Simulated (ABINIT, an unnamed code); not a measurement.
# How the form of the self-energy moves the gap of HgS (P3_221)

Aim: compare treatments of exchange, screening and correlation for the gap of HgS (P3_221).

Method: PBE and many-body steps on it, plane waves, in ABINIT 10.8.3.

## Step 1: Starting point

It takes space group P3_221 (No. 154, trigonal). The conventional cell has a = 4.431 Å, b = 4.431 Å, c = 9.746 Å, α = 90.00°, β = 90.00°, γ = 120.00°. Nearest to Hg lie 2 S at 2.39 Å. S has 2 Hg at 2.39 Å nearest. Farther neighbours and most contacts between anions are not listed.

Structure file:

```cif
data_structure
_symmetry_space_group_name_H-M 'P3_221'
_symmetry_Int_Tables_number 154
_cell_length_a 4.4307
_cell_length_b 4.4307
_cell_length_c 9.7456
_cell_angle_alpha 90.000
_cell_angle_beta 90.000
_cell_angle_gamma 120.000
_cell_volume 165.69
loop_
_atom_site_label
_atom_site_type_symbol
_atom_site_symmetry_multiplicity
_atom_site_Wyckoff_symbol
_atom_site_fract_x
_atom_site_fract_y
_atom_site_fract_z
_atom_site_occupancy
Hg1 Hg 3 a 0.24155 0.00000 0.66667 1
S1 S 3 b 0.54349 0.00000 0.16667 1
```

The cell and positions are those that the Materials Project relaxed with its own functionals (PBE, PBE+U or r2SCAN), kept fixed. Spin-orbit coupling is left out unless a step names it.

## Step 2: Empty states on the mesh, 3×3×2 mesh, 585 bands

This step: ABINIT 10.8.3; DFT, PBE, plane waves, norm-conserving pseudopotentials.

The sums over transitions need many empty states on a uniform mesh; this step solves for them.

Input file run.abi:

```
acell 3*1.0 Angstrom
rprim 
  4.430708136521 0.000000000020 0.000000000000
  -2.215354068278 3.837105802972 0.000000000000
  0.000000000000 0.000000000000 9.745591000000
ntypat 2
znucl 80 16
natom 6
typat 1 1 1 2 2 2
xred 
  0.241550000000 -0.000000000000 0.666666666667
  0.758450000000 0.758450000000 -0.000000000000
  0.000000000000 0.241550000000 0.333333333333
  0.543488000000 -0.000000000000 0.166666666667
  0.456512000000 0.456512000000 0.500000000000
  0.000000000000 0.543488000000 0.833333333333
pp_dirpath "pseudos"
pseudos "Hg.upf, S.upf"
ecut 29
ngkpt 3 3 2
nshiftk 1
shiftk 0 0 0
kptopt 1
chksymbreak 0
iscf -2
irdden 1
istwfk *1
nband 585
nbdbuf 52
tolwfr 1e-09
nstep 60
prtvol 0
indata_prefix "in"
outdata_prefix "out"
tmpdata_prefix "tmp"
```

Started as:

```bash
OMP_NUM_THREADS=1 mpirun -n 16 abinit run.abi > log
```

Numbers of over 12 decimals in the logs are rounded to 6 here.

The log of the run:

```text
.Version 10.8.3 of ABINIT. v10.8.2 released Aug 2026.

 Symmetries : space group P3_2 2 1 (#154); Bravais hP (primitive hexag.)
[... echo of the input left out ...]
== DATASET  1 ==================================================================
-   mpi_nproc: 16, omp_nthreads: 1 (-1 if OMP is not activated)
-    --> not optimal distribution: autoparal keyword recommended in input file <--

--- !DatasetInfo
iteration_state: {dtset: 1, }
dimensions: {natom: 6, nkpt: 6, mband: 585, nsppol: 1, nspinor: 1, nspden: 1, mpw: 8400, }
cutoff_energies: {ecut:  29.0, pawecutdg:  -1.0, }
[...]
4.56110    4.56602    4.56602    4.58256    4.58279    4.58874    4.59781    4.59819
   4.60480    4.61119    4.61135    4.63772    4.64005    4.64365    4.64589    4.65945
   4.67374
 prteigrs : prtvol=0 or 1, do not print more k-points.

== END DATASET(S) ==============================================================
================================================================================

 -outvars: echo values of variables after computation  --------
            nband         585
             nkpt           6
          spgroup         154
 [... the other variables as echoed above ...]

 Calculation completed.
```

It took 12 min on 16 MPI ranks of AMD EPYC 7R43, shared host; peak memory 1.8 GiB.

This step gave:

* gap: 1.689 eV
* k of the valence top: 0, 0, 0.5
* k of the conduction bottom: 0, 0, 0
* least direct gap: 1.701 eV
* k points computed: 6
* lowest point of the top converged band, above the valence top: 112.3808 eV

On this mesh the gap is 1.689 eV.

The density comes from a self-consistent run that is not shown.

## Step 3: Screening, 3×3×2 mesh, 240 bands, screening to 141.5 eV

The RPA dielectric matrix is built and inverted for each q.

This step: RPA screening on PBE, plane waves, norm-conserving pseudopotentials.

Edit run.abi of step 2 so:

```diff
@@ -24,10 +24,11 @@
 chksymbreak 0
-iscf -2
-irdden 1
 istwfk *1
-nband 585
-nbdbuf 52
-tolwfr 1e-09
-nstep 60
-prtvol 0
+occopt 1
+irdwfk 1
+optdriver 3
+nband 240
+ecuteps 5.2
+inclvkb 2
+awtr 1
+symchi 1
 indata_prefix "in"
```

The log of the run:

```text
.Version 10.8.3 of ABINIT. v10.8.2 released Aug 2026.

 Symmetries : space group P3_2 2 1 (#154); Bravais hP (primitive hexag.)
[... echo of the input left out ...]
== DATASET  1 ==================================================================
-   mpi_nproc: 16, omp_nthreads: 1 (-1 if OMP is not activated)

--- !DatasetInfo
iteration_state: {dtset: 1, }
dimensions: {natom: 6, nkpt: 6, mband: 240, nsppol: 1, nspinor: 1, nspden: 1, mpw: 8400, }
cutoff_energies: {ecut:  29.0, pawecutdg:  -1.0, }
electrons: {nelect:   7.80000000E+01, charge:   0.00000000E+00, occopt:   1.00000000E+00, tsmear:   1.00000000E-02, }

 SCREENING: Calculation of the susceptibility and dielectric matrices

 Based on a program developped by R.W. Godby, V. Olevano, G. Onida, and L. Reining.
 Incorporated in ABINIT by V. Olevano, G.-M. Rignanese, and M. Torrent.
.Using double precision arithmetic ; gwpc =  8

[... cell and pseudopotentials left out ...]
--------------------------------------------------------------------------------

 ==== K-mesh for the wavefunctions ====
 Number of points in the irreducible wedge :     6
[... list of points left out ...]
 Together with  6 symmetry operations and time-reversal symmetry
 yields    18 points in the full Brillouin Zone.

 ==== Q-mesh for the screening function ====
 Number of points in the irreducible wedge :     6
[... list of points left out ...]
 Together with  6 symmetry operations and time-reversal symmetry
 yields    18 points in the full Brillouin Zone.

 setmesh: FFT mesh size selected  =    27x   27x   72
          total number of points  =        52488

 vcoul_init : cutoff-mode = AUXILIARY_FUNCTION
 q-points for optical limit:   1
     1)      0.000010    0.000020    0.000030

- screening: taking advantage of time-reversal symmetry
- Maximum band index for partially occupied states nbvw = 39
- Remaining bands to be divided among processors   nbcw = 201
- Number of bands treated by each node ~12

 Number of electrons calculated from density =   78.0000; Expected =   78.0000
 average of density, n =  0.069761
 r_s =    1.5070
 omega_plasma =   25.4778 [eV]

 calculating chi0 at frequencies [eV] :
  1    0.000000E+00    0.000000E+00
  2    0.000000E+00    2.547781E+01

--------------------------------------------------------------------------------
  q-point number  1        q = ( 0.000000, 0.000000, 0.000000) [r.l.u.]
--------------------------------------------------------------------------------
[... chi0 elements left out ...]
 For q-point:  0.000010 0.000020 0.000030
  dielectric constant =   6.3112
  dielectric constant without local fields =   7.7809

  Average fulfillment of the sum rule on Im[epsilon] for q-point    1 :     71.22  [%]
[... wings left out ...]
  q-point number  2        q = ( 0.333333, 0.000000, 0.000000) [r.l.u.]
--------------------------------------------------------------------------------
[... chi0 elements left out ...]
  Average fulfillment of the sum rule on Im[epsilon] for q-point    2 :     72.90  [%]

 [... 4 further q-points ...]
```

It took 2.3 min on 16 MPI ranks; peak memory 7.4 GiB.

This step gave:

```
ε∞ with local fields, on this mesh, along the program's q direction : 6.311
the same without local fields                                       : 7.781
plasma frequency                                                    : 25.48 eV
plane waves in the screening matrix                                 : 649
```

Local fields lower ε∞ by 19 %. On a Γ-centred mesh this coarse the value itself is usually too large, while a short band sum pulls it down.

## Step 4: G0W0, Godby-Needs plasmon pole

The self-energy is evaluated for the states that the input lists, and the levels follow from it, in one-shot runs by the linearised quasiparticle equation.

This step: G0W0 on PBE, plane waves, norm-conserving pseudopotentials.

Edit run.abi of step 3 so:

```diff
@@ -27,8 +27,17 @@
 irdwfk 1
-optdriver 3
+optdriver 4
 nband 240
+gwcalctyp 0
+ecutsigx 29
+symsigma 1
+nkptgw 2
+kptgw 
+  0.0000000000 0.0000000000 0.5000000000
+  0.0000000000 0.0000000000 0.0000000000
+bdgw 
+  38 41
+  38 42
 ecuteps 5.2
-inclvkb 2
-awtr 1
-symchi 1
+irdscr 1
+ppmodel 1
 indata_prefix "in"
```

The log of the run:

```text
.Version 10.8.3 of ABINIT. v10.8.2 released Aug 2026.

 Symmetries : space group P3_2 2 1 (#154); Bravais hP (primitive hexag.)
[... echo of the input left out ...]
== DATASET  1 ==================================================================
-   mpi_nproc: 16, omp_nthreads: 1 (-1 if OMP is not activated)

--- !DatasetInfo
iteration_state: {dtset: 1, }
dimensions: {natom: 6, nkpt: 6, mband: 240, nsppol: 1, nspinor: 1, nspden: 1, mpw: 8400, }
cutoff_energies: {ecut:  29.0, pawecutdg:  -1.0, }
electrons: {nelect:   7.80000000E+01, charge:   0.00000000E+00, occopt:   1.00000000E+00, tsmear:   1.00000000E-02, }

 SIGMA: Calculation of the GW corrections

 Based on a program developped by R.W. Godby, V. Olevano, G. Onida, and L. Reining.
 Incorporated in ABINIT by V. Olevano, G.-M. Rignanese, and M. Torrent.
.Using double precision arithmetic ; gwpc =  8

[... cell and pseudopotentials left out ...]
--------------------------------------------------------------------------------

 ==== K-mesh for the wavefunctions ====
 Number of points in the irreducible wedge :     6
[... list of points left out ...]
 Together with  6 symmetry operations and time-reversal symmetry
 yields    18 points in the full Brillouin Zone.

 ==== Q-mesh for screening function ====
 Number of points in the irreducible wedge :     6
[... list of points left out ...]
 Together with  6 symmetry operations and time-reversal symmetry
 yields    18 points in the full Brillouin Zone.

 vcoul_init : cutoff-mode = AUXILIARY_FUNCTION
 q-points for optical limit:   1
     1)      0.000010    0.000020    0.000030
 setmesh: FFT mesh size selected  =    36x   36x   90
          total number of points  =       116640

 Number of electrons calculated from density =   78.0000; Expected =   78.0000
 average of density, n =  0.069761
 r_s =    1.5070
 omega_plasma =   25.4778 [eV]

 === KS Band Gaps ===
  >>>> For spin  1
   Minimum direct gap =   1.7008 [eV], located at k-point      :   0.0000  0.0000  0.0000
   Fundamental gap    =   1.6891 [eV], Top of valence bands at :   0.0000  0.0000  0.5000
                                       Bottom of conduction at :   0.0000  0.0000  0.0000
 SIGMA fundamental parameters:
 PLASMON POLE MODEL  1
 number of plane-waves for SigmaX                 8355
 number of plane-waves for SigmaC and W            649
 number of plane-waves for wavefunctions          8355
 number of bands                                   240
 number of independent spin polarizations            1
 number of spinorial components                      1
 number of k-points in IBZ                           6
 number of q-points in IBZ                           6
 number of symmetry operations                       6
 number of k-points in BZ                           18
 number of q-points in BZ                           18
 number of frequencies for dSigma/dE                 9
 frequency step for dSigma/dE [eV]                0.25
 number of omega for Sigma on real axis              0
 max omega for Sigma on real axis  [eV]           0.00
 zcut for avoiding poles [eV]                     0.10

 EPSILON^-1 parameters (SCR file):
 dimension of the eps^-1 matrix on file            649
 dimension of the eps^-1 matrix used               649
 number of plane-waves for wavefunctions          8355
 number of bands                                   240
 number of q-points in IBZ                           6
 number of frequencies                               2
 number of real frequencies                          1
 number of imag frequencies                          1

 matrix elements of self-energy operator (all in [eV])

 Perturbative Calculation

--- !SelfEnergy_ee
iteration_state: {dtset: 1, }
kpoint     : [   0.000,    0.000,    0.500, ]
spin       : 1
KS_gap     :    2.466
QP_gap     :    3.588
Delta_QP_KS:    1.123
data: !SigmaeeData |
     Band     E0 <VxcDFT>   SigX SigC(E0)      Z dSigC/dE  Sig(E)    E-E0       E
       38   3.615 -14.231 -17.161   2.359   0.780  -0.282 -14.677  -0.445   3.170
       39   3.615 -14.231 -17.161   2.359   0.780  -0.282 -14.677  -0.445   3.170
       40   6.081 -13.892 -10.137  -2.910   0.802  -0.248 -13.215   0.677   6.758
       41   6.081 -13.892 -10.137  -2.910   0.802  -0.248 -13.215   0.677   6.758

--- !SelfEnergy_ee
iteration_state: {dtset: 1, }
kpoint     : [   0.000,    0.000,    0.000, ]
spin       : 1
KS_gap     :    1.701
QP_gap     :    2.772
Delta_QP_KS:    1.071
data: !SigmaeeData |
     Band     E0 <VxcDFT>   SigX SigC(E0)      Z dSigC/dE  Sig(E)    E-E0       E
       38   3.603 -14.146 -17.065   2.351   0.780  -0.282 -14.589  -0.443   3.161
       39   3.603 -14.146 -17.065   2.351   0.780  -0.282 -14.589  -0.443   3.161
       40   5.304 -14.418 -11.225  -2.410   0.802  -0.246 -13.790   0.628   5.933
       41   7.061 -11.670  -7.643  -3.343   0.812  -0.231 -11.114   0.556   7.617
       42   7.061 -11.670  -7.643  -3.343   0.812  -0.231 -11.114   0.556   7.617

== END DATASET(S) ==============================================================
================================================================================

 -outvars: echo values of variables after computation  --------
           etotal      0.0000000000E+00
            nband         240
             nkpt           6
          spgroup         154
 [... the other variables as echoed above ...]

 Calculation completed.
```

Elapsed: 28 s, on 16 MPI ranks; peak memory 5.5 GiB.

Numbers from this step:

* G0W0 gap on the points computed: 2.763 eV
* starting gap on the mesh: 1.689 eV
* k of the valence top: 0, 0, 0.5
* k of the conduction bottom: 0, 0, 0
* Z at the valence top: 0.78
* Z at the conduction bottom: 0.802
* least direct G0W0 gap on the computed points: 2.772 eV

The gap on the mesh goes from 1.69 eV to 2.76 eV, a correction of +1.07 eV.

## Step 5: G0W0, Hybertsen-Louie plasmon pole

Edit run.abi of step 4 so:

```diff
@@ -41,3 +41,3 @@
 irdscr 1
-ppmodel 1
+ppmodel 2
 indata_prefix "in"
```

The log of the run:

```text
.Version 10.8.3 of ABINIT. v10.8.2 released Aug 2026.

 Symmetries : space group P3_2 2 1 (#154); Bravais hP (primitive hexag.)
[... echo of the input left out ...]
== DATASET  1 ==================================================================
-   mpi_nproc: 16, omp_nthreads: 1 (-1 if OMP is not activated)

--- !DatasetInfo
iteration_state: {dtset: 1, }
dimensions: {natom: 6, nkpt: 6, mband: 240, nsppol: 1, nspinor: 1, nspden: 1, mpw: 8400, }
cutoff_energies: {ecut:  29.0, pawecutdg:  -1.0, }
electrons: {nelect:   7.80000000E+01, charge:   0.00000000E+00, occopt:   1.00000000E+00, tsmear:   1.00000000E-02, }

 SIGMA: Calculation of the GW corrections

 Based on a program developped by R.W. Godby, V. Olevano, G. Onida, and L. Reining.
 Incorporated in ABINIT by V. Olevano, G.-M. Rignanese, and M. Torrent.
.Using double precision arithmetic ; gwpc =  8

[... cell and pseudopotentials left out ...]
--------------------------------------------------------------------------------

 ==== K-mesh for the wavefunctions ====
 Number of points in the irreducible wedge :     6
[... list of points left out ...]
 Together with  6 symmetry operations and time-reversal symmetry
 yields    18 points in the full Brillouin Zone.

 ==== Q-mesh for screening function ====
 Number of points in the irreducible wedge :     6
[... list of points left out ...]
 Together with  6 symmetry operations and time-reversal symmetry
 yields    18 points in the full Brillouin Zone.

 vcoul_init : cutoff-mode = AUXILIARY_FUNCTION
 q-points for optical limit:   1
     1)      0.000010    0.000020    0.000030
 setmesh: FFT mesh size selected  =    36x   36x   90
          total number of points  =       116640

 Number of electrons calculated from density =   78.0000; Expected =   78.0000
[...]
number of omega for Sigma on real axis              0
 max omega for Sigma on real axis  [eV]           0.00
 zcut for avoiding poles [eV]                     0.10

 EPSILON^-1 parameters (SCR file):
 dimension of the eps^-1 matrix on file            649
 dimension of the eps^-1 matrix used               649
 number of plane-waves for wavefunctions          8355
 number of bands                                   240
 number of q-points in IBZ                           6
 number of frequencies                               2
 number of real frequencies                          1
 number of imag frequencies                          1

 matrix elements of self-energy operator (all in [eV])

 Perturbative Calculation

--- !SelfEnergy_ee
iteration_state: {dtset: 1, }
kpoint     : [   0.000,    0.000,    0.500, ]
spin       : 1
KS_gap     :    2.466
QP_gap     :    3.729
Delta_QP_KS:    1.264
data: !SigmaeeData |
     Band     E0 <VxcDFT>   SigX SigC(E0)      Z dSigC/dE  Sig(E)    E-E0       E
       38   3.615 -14.231 -17.161   2.044   0.844  -0.185 -14.979  -0.747   2.868
       39   3.615 -14.231 -17.161   2.044   0.844  -0.185 -14.979  -0.747   2.868
       40   6.081 -13.892 -10.137  -3.152   0.855  -0.169 -13.376   0.516   6.597
[...]
--- !SelfEnergy_ee
iteration_state: {dtset: 1, }
kpoint     : [   0.000,    0.000,    0.000, ]
spin       : 1
KS_gap     :    1.701
QP_gap     :    2.923
Delta_QP_KS:    1.222
data: !SigmaeeData |
     Band     E0 <VxcDFT>   SigX SigC(E0)      Z dSigC/dE  Sig(E)    E-E0       E
[...]
41   7.061 -11.670  -7.643  -3.632   0.861  -0.161 -11.330   0.341   7.401
       42   7.061 -11.670  -7.643  -3.632   0.861  -0.161 -11.330   0.341   7.401

== END DATASET(S) ==============================================================
================================================================================

 -outvars: echo values of variables after computation  --------
           etotal      0.0000000000E+00
            nband         240
             nkpt           6
          spgroup         154
 [... the other variables as echoed above ...]

 Calculation completed.
```

Wall time 28 s (16 MPI ranks); peak memory 5 GiB; 7.3 min of CPU time.

Numbers from this step:

```yaml
g0w0_gap_on_the_points_computed: 2.911 eV
starting_gap_on_the_mesh: 1.689 eV
k_of_the_valence_top: 0, 0, 0.5
k_of_the_conduction_bottom: 0, 0, 0
z_at_the_valence_top: 0.844
z_at_the_conduction_bottom: 0.857
least_direct_g0w0_gap_on_the_computed_points: 2.922 eV
```

Against G0W0 in ABINIT (3×3×2 mesh, 240 bands, screening to 141.5 eV, Godby-Needs plasmon pole), the gap moves by +0.148 eV.

## Step 6: G0W0, von der Linden-Horsch plasmon pole

Edit run.abi of step 5 so:

```diff
@@ -41,3 +41,3 @@
 irdscr 1
-ppmodel 2
+ppmodel 3
 indata_prefix "in"
```

The log of the run:

```text
.Version 10.8.3 of ABINIT. v10.8.2 released Aug 2026.

 Symmetries : space group P3_2 2 1 (#154); Bravais hP (primitive hexag.)
[... echo of the input left out ...]
== DATASET  1 ==================================================================
-   mpi_nproc: 16, omp_nthreads: 1 (-1 if OMP is not activated)

--- !DatasetInfo
iteration_state: {dtset: 1, }
dimensions: {natom: 6, nkpt: 6, mband: 240, nsppol: 1, nspinor: 1, nspden: 1, mpw: 8400, }
cutoff_energies: {ecut:  29.0, pawecutdg:  -1.0, }
[...]
Band     E0 <VxcDFT>   SigX SigC(E0)      Z dSigC/dE  Sig(E)    E-E0       E
[...]
41   7.061 -11.670  -7.643  -3.676   0.872  -0.146 -11.363   0.307   7.368
       42   7.061 -11.670  -7.643  -3.676   0.872  -0.146 -11.363   0.307   7.368

== END DATASET(S) ==============================================================
================================================================================

 -outvars: echo values of variables after computation  --------
           etotal      0.0000000000E+00
            nband         240
             nkpt           6
          spgroup         154
 [... the other variables as echoed above ...]

 Calculation completed.
```

It took 23 s on 16 MPI ranks; peak memory 4.3 GiB.

This step gave:

| Property | Result |
| --- | --- |
| G0W0 gap on the points computed | 2.927 eV |
| starting gap on the mesh | 1.689 eV |
| k of the valence top | 0, 0, 0.5 |
| k of the conduction bottom | 0, 0, 0 |
| least direct G0W0 gap on the computed points | 2.939 eV |

Against G0W0 in ABINIT (3×3×2 mesh, 240 bands, screening to 141.5 eV, Godby-Needs plasmon pole), the gap moves by +0.164 eV.

(Continued in part 2 of 2.)

[Paths, hosts, dates, memory and timing lines, banners, echoed tables and standing remarks are left out of the program output.]

[Logs are printed without paths, hosts, clocks, repeated set-up lines and the standing remarks that a program may print on its own settings, such as how far it seeks lower states.]

[Runs of the session that timed out or met a known fault of the program may be left out.]

[Hosts, paths, dates, database ids (printed as entryN), source tags and the programs' standing remarks are cut or masked in the printed files.]

[G0W0 gaps are taken among the corrected bands and points alone; a level outside them can change the order at an edge.]

[Where the unnamed code stands beside ABINIT at settings called matched, ABINIT's density can come from a denser mesh and the files from another edition; pairs whose starting gaps differed by over 0.03 eV were left out, so agreement reads better than it is.]
